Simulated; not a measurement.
# MgH2S2 (model structure): convergence and level of theory in optics, part 2 of 2

Aim: to see which settings the spectrum of MgH2S2 (model structure) depends on, and what each costs. The structure is a model built here, which may or may not match a known phase.

DFT, PBE, plane-wave PAW, default files, scalar-relativistic, independent-particle optical response without local fields.

So far. Step 4 (Functional r2SCAN): The static polarisability goes from 1.45 to 1.26 Å, the least direct gap goes from 3.54 to 4.30 eV, the onset goes from 3.54 to 4.30 eV and the strongest peak goes from 6.12 to 6.69 eV, at 2.2 times the base run's time. Step 5 (Scissors of 0.8 eV): The static polarisability goes from 1.45 to 1.30 Å, the least direct gap goes from 3.54 to 4.34 eV, the onset goes from 3.54 to 4.34 eV and the strongest peak goes from 6.12 to 6.92 eV, at about the same cost.

## (7) Cutoff, 600 eV (continued)

The runs together. The absorbance of the free sheet by photon energy; read off at these points:

```
photon energy (eV)  base run (%)  cutoff, 600 eV (%)
             3.000             0                   0
             3.250       0.00407             0.00408
             3.500         0.542               0.543
             3.750          1.39                1.40
             4.000          1.09                1.09
             4.250         0.934               0.935
             4.500          1.09                1.09
             4.750          1.61                1.61
             5.000          4.09                4.01
             5.250          5.05                5.17
             5.500          5.37                5.29
             5.750          6.35                6.35
             6.000          13.4                13.4
             6.100          16.1                16.1
             6.250          15.0                15.0
             6.500          12.4                12.4
             6.750          9.45                9.47
             7.000          8.26                8.28
             7.250          11.5                11.5
             7.350          12.6                12.6
             7.500          11.5                11.5
             7.750          9.20                9.22
             8.000          9.55                9.47
             8.250          12.9                13.0
             8.500          11.6                11.7
             8.750          10.1                10.1
             9.000          10.4                10.3
             9.250          8.65                8.69
             9.500          7.46                7.46
             9.750          7.88                7.87
            10.000          6.30                6.31
            10.250          8.48                8.48
            10.350          9.05                9.03
            10.500          8.36                8.38
            10.750          7.33                7.33
            11.000          6.22                6.24
            11.250          6.32                6.29
            11.500          6.58                6.64
            11.750          6.98                6.81
            12.000          7.02                7.14
```

The static polarisability stays at 1.45 Å, the least direct gap stays at 3.54 eV, the onset stays at 3.54 eV and the strongest peak stays at 6.12 eV, at 1.7 times the base run's time.

## (8) Coarser mesh, 8×8×1

A change of the response mesh tests the sum over the zone.

File input.yaml:

```yaml
crystal:
  lattice:
    - [4.0019911429, -0.0044085401, 0.0]
    - [2.0104448883, 3.4603560358, 0.0]
    - [0.0, 0.0, 20.17]
  atoms:
    - { symbol: S, position: [-0.036848222, 0.0287509471, 0.5611142134] }
    - { symbol: S, position: [0.6294032649, 0.695002434, 0.4388857866] }
    - { symbol: Mg, position: [0.2962460041, 0.3619082079, 0.5] }
    - { symbol: H, position: [0.9629116764, 0.0281714055, 0.6280625811] }
    - { symbol: H, position: [0.6299828065, 0.6952425356, 0.3719374189] }
kpoints:
  mp_grid: { grid: [8, 8, 1] }
scf:
  occupations: { method: fixed }
hamiltonian:
  xc: pbe
  pseudopotentials: { kind: paw }
output:
  optics:
    e_range: [0, 12]
    de: 0.05
    sigma: 0.15
    nscf_kmesh: { grid: [8, 8, 1] }
    bands: { spectra_wanted_up_to: 12 }
```

The run is started by

```bash
$ dft run input.yaml --threads 4 --pin off --max-ram 8192MiB --backend cpu --events-out ev --progress --plain --runs-dir out
```

Numbers of over 12 decimals in the logs are rounded to 6 here.

The program printed:

```text
[...]
Crystal: 5 atoms, lattice volume = 279.499 Å³
Basis set: ecut = 420 eV, 5503 PW (Γ)
Bands: 17, of which v1, the nominal top of the filled ones, is band 12 counted from 1 (11 counted from 0)
[...]
k-points: 21 of 64 (time reversal used)
[...]
SCF 1 converged in 9 iterations: F = -3762.782813 eV  dr2 = 2.26e-12
[...]
SCF converged after 9 iterations
Free energy (F): -3762.782813 eV
[...]
Fermi energy:    -2.816503 eV
[...]
(head of the table of spectra)
# eps_inf(xx yy zz) = 1.902159 1.902075 1.902121
# eps_inf_bands = all
# eps_inf_summed_bands(xx yy zz) = 1.889575 1.889491 1.894560
# eps_inf_completed(xx yy zz) = 1.902159 1.902075 1.902121
# k_sum = mesh_cells
# eps2_relative_error = 0.0004
# eps_inf_relative_error = 0.0042
# f_sum_n_eff(xx yy zz) = 13.218824 13.217531 14.083381 of n_electrons = 24.000000
# f_sum_n_eff_momentum_only(xx yy zz) = 16.132473 16.130511 17.434432
# n_bands = 51
# n_bands_set_by = photon_energy
# valid_up_to_ev = 16.069185
# evaluated_top_ev = 93.250000
# all_electron_strengths = true
# band_completion = completed
# lanczos_steps = 8
# wanted_up_to_ev = 12.000000
# change_inside_cells = 0.0004 (estimated)
```

The job ended after 18 s (4 threads of INTEL XEON PLATINUM 8581C at 2.10GHz (Emerald Rapids), shared host; peak memory 1 GiB).

Numbers from this step:

| Property | Result |
| --- | --- |
| peak absorbance | 16.22 % |
| bands summed | 51 |
| spectra valid up to | 16.07 eV |
| program's estimate of the k-sum error in Im epsilon | 0.04 % |
| electrons in the f-sum | 13.22 |

The absorbance of the free sheet has structure finer than the step of the table below, so its rows give means over 0.5 eV, whole bins alone (the curve runs from 0 to 12 eV). Peaks (eV: height): base run 6.10: 16.1, 7.35: 12.6, 8.25: 12.9, 10.35: 9.05; coarser mesh, 8×8×1 6.10: 16.1, 7.35: 12.6, 8.25: 12.9, 10.35: 9.04.

The runs together. Table of absorbance of the free sheet by photon energy; means over each step:

| photon energy (eV) | base run (%) | coarser mesh, 8×8×1 (%) |
| --- | --- | --- |
| 3.0 | 3.0e-4 | 3.1e-4 |
| 3.5 | 0.638 | 0.638 |
| 4.0 | 1.12 | 1.12 |
| 4.5 | 1.14 | 1.14 |
| 5.0 | 3.79 | 3.79 |
| 5.5 | 5.43 | 5.43 |
| 6.0 | 12.2 | 12.2 |
| 6.5 | 12.4 | 12.4 |
| 7.0 | 9.06 | 9.06 |
| 7.5 | 11.3 | 11.3 |
| 8.0 | 10.2 | 10.2 |
| 8.5 | 11.6 | 11.6 |
| 9.0 | 9.93 | 9.93 |
| 9.5 | 7.83 | 7.83 |
| 10.0 | 7.07 | 7.07 |
| 10.5 | 8.23 | 8.23 |
| 11.0 | 6.52 | 6.52 |
| 11.5 | 6.58 | 6.58 |

The static polarisability stays at 1.45 Å, the least direct gap stays at 3.54 eV, the onset stays at 3.54 eV and the strongest peak stays at 6.12 eV, in 68 % of the base run's time.

## (9) Cost and result

Missteps, static runs and runs along another axis are left out of this table.

Times are for 4 threads of INTEL XEON PLATINUM 8581C at 2.10GHz (Emerald Rapids), shared host. The runs compared:

```
no.                  run  static polarisability along x (Å)  onset (0.5 % absorbance, or the direct gap if higher) (eV)  strongest absorbance peak (eV)  time  memory (GiB)
  1             spectrum                              1.448                                                       3.541                           6.124  26 s           1.2
  2    functional r2SCAN                              1.261                                                       4.300                           6.686  58 s           1.7
  3   scissors of 0.8 eV                              1.304                                                       4.341                           6.924  23 s           1.2
  4       cutoff, 600 eV                              1.448                                                       3.541                           6.124  44 s           1.6
  5  coarser mesh, 8×8×1                              1.448                                                       3.541                           6.124  18 s           1.0
```

## (10) What came out

```json
{
 "static polarisability along x": "1.45 Å",
 "onset (0.5 % absorbance, or the direct gap if higher)": "3.54 eV",
 "strongest absorbance peak": "6.12 eV",
 "peak absorbance": "16.2 %"
}
```

The static polarisability, missteps apart, moves most in “functional r2SCAN” (-13 %) and “scissors of 0.8 eV” (-10 %). It changes by under 1 % in “cutoff, 600 eV” and “coarser mesh, 8×8×1”. Lines 0.15 eV wide carry a tail of absorption under the direct gap, past the threshold already at 3.49 eV. Across the runs of step 9 the static polarisability along x runs from 1.26 Å (functional r2SCAN) to 1.45 Å (cutoff, 600 eV), while the wall time spans a factor of 3.3. Excitons and phonon-assisted transitions are missing, and so are local fields; PBE gaps are as a rule too small, which pulls the onset down and the polarisability up. In the base run ε includes the program's bounded estimate of what the bands above those summed add. In the base run the cell is 20.2 Å high, and the in-plane polarisability is (ε − 1) times that height over 4π; a run in another cell uses its own height.

[Logs are printed without paths, hosts, clocks, repeated set-up lines and the standing remarks that a program may print on its own settings, such as how far it seeks lower states.]

[Hosts, paths, dates, database ids (printed as entryN), source tags and the programs' standing remarks are cut or masked in the printed files.]
